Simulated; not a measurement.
# WSe2 (layers cut from the bulk crystal): band gap by G0W0 on PBEsol

Aim: the quasiparticle gap of WSe2 (layers cut from the bulk crystal), starting from PBEsol.

Method: PBEsol, then G0W0 on it, plane waves, PAW.

## Step 1: Starting point

The cell holds 3 atoms: 2 Se and 1 W. Its edges and angles: a = 3.290 Å, b = 3.290 Å, c = 33.900 Å, α = 90.0°, β = 90.0°, γ = 120.0°. It derives from WSe2. Vacuum lies along c.

The start is a generated structure, not a measured one. At the settings of the band run the largest force is still 0.07 eV/Å. Spin-orbit coupling is left out unless a step names it. The Coulomb interaction is cut off across the vacuum.

## Step 2: Relaxing the structure

Gaps follow bond lengths, so the structure is brought to rest first.

This step: DFT, PBEsol-D3(BJ), plane waves, PAW; PAW set soft_1.

The input, input.yaml:

```yaml
crystal:
  lattice:
    - [3.29, 0.0, 0.0]
    - [-1.645, 2.8492235785, 0.0]
    - [0.0, 0.0, 33.9]
  atoms:
    - { symbol: Se, position: [0.33333333, 0.66666667, 0.4506451351] }
    - { symbol: W, position: [0.66666667, 0.33333333, 0.5] }
    - { symbol: Se, position: [0.33333333, 0.66666667, 0.5493548649] }
  periodic: [true, true, false]
kpoints:
  mp_grid: { grid: [9, 9, 1] }
hamiltonian:
  xc: pbesol
  dispersion: d3bj
  pseudopotentials: { kind: paw, paw: { folder: soft_1 }, xc_functional: pbe }
scf:
  occupations: { method: fermi_dirac, width: 0.02 }
relax:
  f_tol: 0.01
  max_steps: 100
  cell: {}
```

Run with:

```console
dft run input.yaml --threads 2 --pin off --max-ram 92160MiB --backend cuda --events-out ev --progress --plain --runs-dir out --devices 1 --max-vram 13GiB
```

Numbers of over 12 decimals in the logs are rounded to 6 here.

The log of the run:

```text
GPUs: using 1 of 1 available (devices: 1).
Engine: dft, x86_64-unknown-linux-gnu
Pseudopotentials: kind: paw
Pseudopotential: Se, paw, valence charge 16, recommended cutoff 420 eV (normal), soft_1/Se.paw
Pseudopotential: W, paw, valence charge 14, recommended cutoff 420 eV (normal), soft_1/W.paw
Functional definition: PBEsol
  exchange = pbesol_x
  correlation = pbesol_c
device memory: the entry about to start is reckoned to put 1.9 GiB on a device that reports 37.2 GiB free (of which the cap on the GPU budget leaves the run 13.0 GiB)
GPU FFT provider: cuFFT
GPU libraries: cuBLAS 13.8.2, cuFFT 12.4.0, cuSOLVER 12.3.4
Crystal: 3 atoms, lattice volume = 317.777 Å³
Basis set: ecut = 420 eV, 6305 PW (Γ), exchange–correlation on 48×48×480 points (8 copies of the dense FFT grid, shifted against one another)
Bands: 28, of which v1, the nominal top of the filled ones, is band 23 counted from 1 (22 counted from 0)
Symmetry: 12 space group operations
Space group: P-6m2 (ITA 187), of the structure as read, at distance tolerance 6.8e-5 Å
k-points: 12 of 81 (time reversal used)
Non-local potential: Se, projectors of the file, l = 0: 2, l = 1: 2, l = 2: 3, l = 3: 1
Non-local potential: W, projectors of the file, l = 0: 3, l = 1: 2, l = 2: 2, l = 3: 1
PAW form: soft (Blöchl's): semilocal exchange-correlation on the pseudo side does not see the compensation charge
PAW frozen core: Se, regenerated for the run's functional, and the local potential with it (the file was generated under x = pbe(κ = 0.804, μ = 0.219515), c = pbe(β = 0.066725))
PAW frozen core: W, regenerated for the run's functional, and the local potential with it (the file was generated under x = pbe(κ = 0.804, μ = 0.219515), c = pbe(β = 0.066725))
PAW one-centre angular grid: Se, 590 points (default); XC on 64 Gauss nodes
PAW one-centre angular grid: W, 590 points (default); XC on 64 Gauss nodes
Initial density: superposition of atomic densities (neutral atoms: chi_scale 0, normalization atom)
Initial wavefunctions: pseudopotential atomic-orbital guess
GPU buffer pool allocated for 138240 grid points (all kernels)
GPU transforms: local potential and band sums: pruned to the plane-wave sphere, on 24×24×225
Functional: x = pbesol(κ = 0.804, μ = 0.123457), c = pbesol(β = 0.046)
iter 1 solved again at ethr=2.53e-3 eV; its pass at ethr=3.10e-3 eV (dr2=1.16e0 eV) is discarded
SCF iter   1: F=—  HF=-21108.953900 eV  |F-HF|=—  |Δ(HF+E_count)|=         —  Δρ=1.50e-2  dr2=1.17e0  ethr=2.53e-3  ⟨swp⟩=1.7  Hψ=2971  notcnv=0
preconditioner: auto → Resta (q_TF=auto, 1.977 Å⁻¹)  ε∞=2.0  [insulator: Δε(μ)=1.540 eV  Ē_g=9.062 eV  σ=0.020 eV  W_gap=1.00  n_scr=20 (ndim 8)  ℏωp=8.8 eV  f_vac=0.783  D(μ)=0.00/eV (n_scr^D=0)  ε∞_Penn≈2.0  vacuum switching on, ρ_ref=6.0e-3 e/Å³]
SCF iter   2: F=—  HF=-21108.651558 eV  |F-HF|=—  |Δ(HF+E_count)|=   3.02e-1  Δρ=8.14e-3  dr2=2.17e-1  ethr=2.53e-3  ⟨swp⟩=3.1  Hψ=1004  notcnv=0  defer=12
SCF iter   3: F=—  HF=-21108.640583 eV  |F-HF|=—  |Δ(HF+E_count)|=   1.10e-2  Δρ=4.99e-3  dr2=2.54e-1  ethr=4.72e-4  ⟨swp⟩=3.9  Hψ=686  notcnv=0  defer=12
SCF iter   4: F=—  HF=-21108.602432 eV  |F-HF|=—  |Δ(HF+E_count)|=   3.82e-2  Δρ=1.55e-3  dr2=5.94e-3  ethr=4.72e-4  ⟨swp⟩=2.5  Hψ=520  notcnv=0  defer=12
SCF iter   5: F=—  HF=-21108.603314 eV  |F-HF|=—  |Δ(HF+E_count)|=   8.82e-4  Δρ=3.52e-4  dr2=6.08e-4  ethr=1.29e-5  ⟨swp⟩=3.3  Hψ=743  notcnv=0  defer=12
SCF iter   6: F=—  HF=-21108.603407 eV  |F-HF|=—  |Δ(HF+E_count)|=   9.26e-5  Δρ=1.16e-4  dr2=4.67e-5  ethr=1.32e-6  ⟨swp⟩=3.2  Hψ=658  notcnv=0  defer=12
SCF iter   7: F=—  HF=-21108.603523 eV  |F-HF|=—  |Δ(HF+E_count)|=   1.16e-4  Δρ=3.36e-5  dr2=6.89e-6  ethr=1.02e-7  ⟨swp⟩=2.8  Hψ=637  notcnv=0  defer=12
SCF iter   8: F=—  HF=-21108.603523 eV  |F-HF|=—  |Δ(HF+E_count)|=   3.06e-7  Δρ=1.33e-5  dr2=7.63e-7  ethr=1.50e-8  ⟨swp⟩=3.6  Hψ=684  notcnv=0  defer=12
SCF iter   9: F=-21108.603523 eV  HF=-21108.603523 eV  |F-HF|=2.12e-8  |Δ(HF+E_count)|=   5.68e-8  Δρ=1.25e-6  dr2=4.42e-9  ethr=2.17e-10  ⟨swp⟩=7.9  Hψ=1643  notcnv=0
SCF 1 converged in 9 iterations: F = -21108.603523 eV  dr2 = 4.42e-9
  greatest PAW one-centre occupation: 1.000 electrons in one spin orbital (limit 2), on the Se atom at site 2 (counted from 0), in its partial waves of l = 2
relax step   1: F+E_penalty+E_count = -21108.60352349 eV  Δ(F+E_penalty+E_count) = +0.000e0 eV  max|allowed force component| = 2.015e-1 eV/Å  Δτ_max = 0.0000 Å  P = -2.692 N/m  Ω = 317.777 Å³  fix = [c, alpha, beta]  reactions: c -0.000 N/m  (9 SCF iters, dr2 threshold 1.00e-7 eV, accepted)
[...]
relax step   2: F+E_penalty+E_count = -21108.62329853 eV  Δ(F+E_penalty+E_count) = -1.978e-2 eV  max|allowed force component| = 1.089e-1 eV/Å  Δτ_max = 0.0087 Å  P = +1.149 N/m  Ω = 304.820 Å³  energy of the carried Pulay correction = +5.791e-4 eV  fix = [c, alpha, beta]  reactions: c +0.000 N/m  (6 SCF iters, dr2 threshold 3.00e-7 eV, accepted)
[...]
relax step   3: F+E_penalty+E_count = -21108.62659198 eV  Δ(F+E_penalty+E_count) = -3.293e-3 eV  max|allowed force component| = 1.725e-2 eV/Å  Δτ_max = 0.0005 Å  P = -0.072 N/m  Ω = 308.386 Å³  energy of the carried Pulay correction = +4.173e-4 eV  fix = [c, alpha, beta]  reactions: c -0.000 N/m  (5 SCF iters, dr2 threshold 3.00e-7 eV, accepted)
[...]
relax step   4: F+E_penalty+E_count = -21108.62661631 eV  Δ(F+E_penalty+E_count) = -2.432e-5 eV  max|allowed force component| = 3.023e-3 eV/Å  Δτ_max = 0.0009 Å  P = -0.001 N/m  Ω = 308.282 Å³  energy of the carried Pulay correction = +4.220e-4 eV  fix = [c, alpha, beta]  reactions: c -0.000 N/m  (4 SCF iters, dr2 threshold 1.86e-8 eV, accepted)
[...]
relax step   5: F+E_penalty+E_count = -21108.62619943 eV  Δ(F+E_penalty+E_count) = +4.169e-4 eV  max|allowed force component| = 3.244e-3 eV/Å  Δτ_max = 0.0000 Å  P = -0.001 N/m  Ω = 308.282 Å³  fix = [c, alpha, beta]  reactions: c -0.000 N/m  stress off target by 1.13e-3 N/m on what of the cell is left free  SCF on the basis re-selected at this cell (its energy is not comparable with the rows above)  (7 SCF iters)
basis re-selected at this cell: Δ(F+E_penalty+E_count) = +4.169e-4 eV, ΔP = -0.001 N/m vs the last step (what re-selecting the basis moved, of the pressure what is left beyond the Pulay correction that the steps carried, after the strain that the cell walked since its last selection, with what the two solves' SCF thresholds leave and, on support functions, any second-order correction that the steps lacked; it is no m [...]
SCF converged after 7 iterations
Free energy (F): -21108.626199 eV
Harris-Foulkes:  -21108.626199 eV  (|F-HF|=1.46e-11)
Internal energy: -21108.626199 eV  (E = F + TS)
E sigma→0 (E₀):  -21108.626199 eV
Fermi energy:    -4.260915 eV
--- Per-component energies (eV) ---
  E_band       = -1658.427816
  E_kinetic    = 646.464828
  E_local      = -148123.645293  (includes V_loc(G=0)·N_el)
  E_nonlocal   = -727.982583
  E_hartree    = 73751.276446
  E_xc         = -436.334629
  E_vxc        = -413.480140  (∫ρ·V_xc dr)
  E_paw        = -12623.633583  (= ΣΔE_a)
  E_vpaw       = -542.337183  (= ΣTr[D̂ρ^β])
  E_aug_tail   = -0.000590  (compensation charges beyond the density's cutoff)
  E_ewald      = 66403.865912
  E_disp       = -0.875468  (pairwise vdW)
  E_core_change = 2.238761  (= ΣΔE_core)
  E_smearing   = -0.000000  (= −TS)
  E_closure    = -0.000000  (closes the sum)
  Σ components = -21108.626199   (vs F -21108.626199, Δ=0.00e0)
--- Forces (eV/Å), atoms counted from 1 ---
  atom   1  Se     0.00000000     0.00000000    -0.00324373
  atom   2  W     -0.00000000    -0.00000000     0.00000000
  atom   3  Se     0.00000000     0.00000000     0.00324373
  max |Σ_I F_I| component: 9.48e-17 eV/Å
--- 2D stress c σ (N/m, compression-positive) ---
       -0.001133       0.000000       0.000000
        0.000000      -0.001133       0.000000
        0.000000       0.000000       0.000000
  P = ½ c Tr σ = -0.0011 N/m
--- Band table (eV; the first three rows and the last of 12) ---
  k-point 0: bands = [... 19 lower, -7.3996, -6.2107, -6.2107, -5.6276, -1.9604 (-1.9604°), -1.9604 (-1.9604°), -1.7885, -1.7885, ... 1 higher]
  k-point 1: bands = [... 19 lower, -7.2062, -6.5306, -6.2474, -5.6655, -2.5514, -2.3425, -2.0368, -1.6446, ... 1 higher]
  k-point 2: bands = [... 19 lower, -7.1715, -6.7116, -6.6989, -6.0106, -3.1861, -2.4776, -2.3285, -1.0764, ... 1 higher]
  k-point 11: bands = [... 19 lower, -8.8741, -8.5361, -7.5552, -5.1076, -3.2934, -2.3571, -1.4247, 0.1543, ... 1 higher]
  ° read free of the cell's end (the report's vacuum.weakly_bound_levels)
--- Relaxed structure (4 steps of the walk, 4 accepted, 1 SCFs on fresh bases) ---
  F+E_penalty+E_count = -21108.62619943 eV   max|allowed force component| = 3.244e-3 eV/Å   (the final SCF, on the basis selected at the relaxed cell)
  cell:  # Å, volume = 308.2820 Å³
    - [3.240477, -5.4981847591460255e-18, 0.0]
    - [-1.620238, 2.806335, 0.0]
    - [0.0, 0.0, 33.9]
  atoms:
    - { symbol: Se, position: [0.333333, 0.666667, 0.450428] }
    - { symbol: W, position: [0.666667, 0.333333, 0.500000] }
    - { symbol: Se, position: [0.333333, 0.666667, 0.549572] }
```

The job ended after 10 s (1 × NVIDIA H100 80GB HBM3 (shared by 6 runs) with 2 threads of AMD EPYC 7R13 (Zen 3), shared host; peak memory 1 GiB; 9.7 s of CPU time).

Relaxation path:

```csv
step,energy less that of the first step (eV),largest force component (eV/Å),volume (Å³)
1,0.0000,0.2015,317.78
2,-0.0198,0.1089,304.82
3,-0.0231,0.0172,308.39
4,-0.0231,0.0030,308.28
5*,-0.0227,0.0032,308.28
```

Relaxation steps marked * repeat the geometry before them on a plane-wave basis chosen anew for their cell, so energy and pressure can jump there.

Forces are held to the 12 operations that the run works with; a distortion that breaks them can't arise in this run.

| cell as run | before | after | change |
| --- | --- | --- | --- |
| a (Å) | 3.290 | 3.240 | -1.5 % |
| b (Å) | 3.290 | 3.240 | -1.5 % |

Final coordinates:

```xyz
3
Lattice="3.2405 0.0000 0.0000 -1.6202 2.8063 0.0000 0.0000 0.0000 33.9000" Properties=species:S:1:pos:R:3
Se    0.0000    1.8709   15.2695
W     1.6202    0.9354   16.9500
Se    0.0000    1.8709   18.6305
```

## Step 3: The PBEsol band structure

Levels along a band path, at the cheap level, show where the edges lie and whether the meshes to come will hold them.

This step: DFT, PBEsol, plane waves, PAW; PAW set soft_1.

The cell differs from the one that the last finished run ended in (c 33.900 → 29.900 Å).

The input, input.yaml:

```yaml
crystal:
  lattice:
    - [3.2404767544, 0.0, 0.0]
    - [-1.6202383772, 2.8063351897, 0.0]
    - [0.0, 0.0, 29.9]
  atoms:
    - { symbol: Se, position: [0.3333333333, 0.6666666667, 0.4437964158] }
    - { symbol: W, position: [0.6666666667, 0.3333333333, 0.5] }
    - { symbol: Se, position: [0.3333333333, 0.6666666667, 0.5562035842] }
  periodic: [true, true, false]
kpoints:
  mp_grid: { grid: [6, 6, 1] }
  band_path:
    path:
      - [0, 0, 0]
      - [0.5, 0, 0]
      - [0.3333333333333, 0.3333333333333, 0]
      - [0, 0, 0]
    npoints: 10
hamiltonian:
  xc: pbesol
  pseudopotentials: { kind: paw, paw: { folder: soft_1 }, xc_functional: pbe }
scf:
  occupations: { method: fermi_dirac, width: 0.02 }
  n_extra_bands: 5
output:
  eigenvalues: true
  forces: true
  stress: true
  write_density: true
  write_potential: true
  elf: true
  volumetric_format: npy
```

The log of the run:

```text
[...]
GPUs: using 1 of 1 available (devices: 1).
[...]
GPU FFT provider: cuFFT
GPU libraries: cuBLAS 13.8.2, cuFFT 12.4.0, cuSOLVER 12.3.4
Crystal: 3 atoms, lattice volume = 271.907 Å³
Basis set: ecut = 420 eV, 5415 PW (Γ), exchange–correlation on 48×48×400 points (8 copies of the dense FFT grid, shifted against one another)
Bands: 28, of which v1, the nominal top of the filled ones, is band 23 counted from 1 (22 counted from 0)
Symmetry: 12 space group operations
[...]
k-points: 7 of 36 (time reversal used)
[...]
GPU buffer pool allocated for 115200 grid points (all kernels)
[...]
SCF iter   9: F=-21107.748081 eV  HF=-21107.748081 eV  |F-HF|=3.71e-8  |Δ(HF+E_count)|=   6.71e-8  Δρ=2.04e-6  dr2=1.11e-8  ethr=2.17e-10  ⟨swp⟩=24.7  Hψ=2425  notcnv=0
SCF 1 converged in 9 iterations: F = -21107.748081 eV  dr2 = 1.11e-8
[...]
NSCF: frozen V_eff on 31 k-points, pencils in batches of 32, up to order 124
WARN: The input density's exchange-correlation potential varies sharply where the density is thin. Do not read a vacuum level from v_tot or v_xc, or from such a field of the output density. On a cell that repeats whose density bears no net charge and no dipole along the vacuum's axis use v_es (v_loc + v_h of the components); under efield.dipole_correction with no amplitude use v_es + v_field, which holds any external [...]
SCF converged after 9 iterations
Free energy (F): -21107.748081 eV
[...]
Internal energy: -21107.748081 eV  (E = F + TS)
E sigma→0 (E₀):  -21107.748081 eV
Fermi energy:    -4.291881 eV
[...]
--- Forces (eV/Å), atoms counted from 1 ---
  atom   1  Se    -0.00000000     0.00000000    -0.06764871
  atom   2  W      0.00000000    -0.00000000     0.00000000
  atom   3  Se    -0.00000000     0.00000000     0.06764871
  max |Σ_I F_I| component: 1.09e-16 eV/Å
--- 2D stress c σ (N/m, compression-positive) ---
        1.592210       0.000000       0.000000
       -0.000000       1.592210       0.000000
        0.000000       0.000000       0.000000
  P = ½ c Tr σ = 1.5922 N/m
--- Band table (eV; the first three rows and the last of 7) ---
  k-point 0: bands = [... 19 lower, -7.3971, -6.2092, -6.2092, -5.6264, -1.9589 (-1.9589°), -1.9589 (-1.9589°), -1.7866, -1.7866, ... 1 higher]
  k-point 1: bands = [... 19 lower, -6.9818, -6.8400, -6.4241, -5.7788, -2.9773, -2.4422, -2.2638, -1.3539, ... 1 higher]
  k-point 2: bands = [... 19 lower, -7.7371, -7.1636, -6.4394, -6.1806, -2.9492, -2.6482, -1.7654, -0.6894, ... 1 higher]
  k-point 6: bands = [... 19 lower, -8.8725, -8.5351, -7.5538, -5.1048, -3.2917, -2.3554, -1.4219, 0.1559, ... 1 higher]
  ° read free of the cell's end (the report's vacuum.weakly_bound_levels)
```

The job ended after 6 s (1 × NVIDIA H100 80GB HBM3 (shared by 6 runs) with 2 threads; peak memory 1 GiB).

Reading the cycles: dr2 is the Hartree energy of the density residual (eV), the measure of convergence; HF is the Harris–Foulkes estimate of the energy, which meets the free energy F at convergence.

Numbers from this step:

| Item | Value |
| --- | --- |
| filled bands | 23 |
| gap | 1.648 eV |
| valence top at | K |
| conduction bottom at | k = (0.167, 0.167, 0.000) |
| least direct gap | 1.813 eV |
| cell height | 29.9 Å |
| thickness between outer atoms | 3.361 Å |
| ionisation potential (top face) | 5.105 eV |
| electron affinity (top face) | 3.457 eV |

The gap is indirect, with the least direct gap 0.17 eV higher.

Electronic bands along the path, in eV, zero at the top of the highest nominally filled band:

| point | band 20 | band 21 | band 22 | band 23 | band 24 | band 25 | band 26 | band 27 |
| --- | --- | --- | --- | --- | --- | --- | --- | --- |
| Γ | -2.29 | -1.10 | -1.10 | -0.52 | 3.15 | 3.15 | 3.32 | 3.32 |
| halfway | -2.22 | -1.73 | -1.46 | -1.04 | 1.91 | 2.55 | 2.90 | 4.15 |
| M | -2.99 | -2.27 | -1.05 | -0.77 | 2.66 | 2.91 | 3.78 | 4.56 |
| halfway | -3.35 | -2.74 | -2.26 | -0.37 | 2.38 | 3.25 | 3.36 | 4.53 |
| K | -3.77 | -3.43 | -2.45 | 0.00 | 1.81 | 2.75 | 3.68 | 5.26 |
| halfway | -3.26 | -2.00 | -1.32 | -0.80 | 1.65 | 2.59 | 2.68 | 4.39 |
| Γ | -2.29 | -1.10 | -1.10 | -0.52 | 3.15 | 3.15 | 3.32 | 3.32 |

Electrostatic potential energy in the ca plane at fractional y = 0.667, with atoms of Se within 0.2 Å of it. With pseudopotentials it is smooth inside the atoms' cores, unlike the true potential.

Ten even steps from '0' (-22 eV) to '9' (0 eV), each cell a mean:
```
99999999999999999998876300367888999999999999
99999999999999999998876300367889999999999999
99999999999999999875456533565457899999999999
99999999999999999720003666630002799999999999
99999999999999999506840577603860599999999999
99999999999999999507950577604970489999999999
99999999999999999710202677620201799999999999
99999999999999999864346544564346899999999999
```
Columns run along c (16.0 Å, from fractional 0.20 to 0.74 of the cell; values clipped at the 3rd and 97th percentile), rows up along a (3.2 Å). Atoms in or near the plane, at fractional coordinates: Se at (0.44, 0.33), Se at (0.56, 0.33).

ELF in the ca plane at fractional y = 0.667, with atoms of Se within 0.2 Å of it. It is the smooth field of the valence electrons, not physical close to the nuclei.

Ten even steps from '0' (0.00) to '9' (0.89), each cell a mean:
```
00000000000000000123432233223432100000000000
00000000000000000112332233223321100000000000
00000000000000013567775322357776532000000000
00000000000001258998777522477789985210000000
00000000000001479995247522574259997420000000
00000000000002479995147522574149997520000000
00000000000001368998677522577679986310000000
00000000000000125778776322367787752100000000
```
Columns run along c (16.0 Å, from fractional 0.20 to 0.74 of the cell), rows up along a (3.2 Å). Atoms in or near the plane, at fractional coordinates: Se at (0.44, 0.33), Se at (0.56, 0.33).

(Part 1 of 2 ends here.)

[Paths, hosts, dates, memory and timing lines, banners, echoed tables and standing remarks are left out of the program output.]

[Logs are printed without paths, hosts, clocks, repeated set-up lines and the standing remarks that a program may print on its own settings, such as how far it seeks lower states.]

[Runs of the session that timed out or met a known fault of the program may be left out.]

[Cells called generated may have been cut or substituted from an entry of the Crystallography Open Database or the Materials Project.]

[Hosts, paths, dates, database ids (printed as entryN), source tags and the programs' standing remarks are cut or masked in the printed files.]
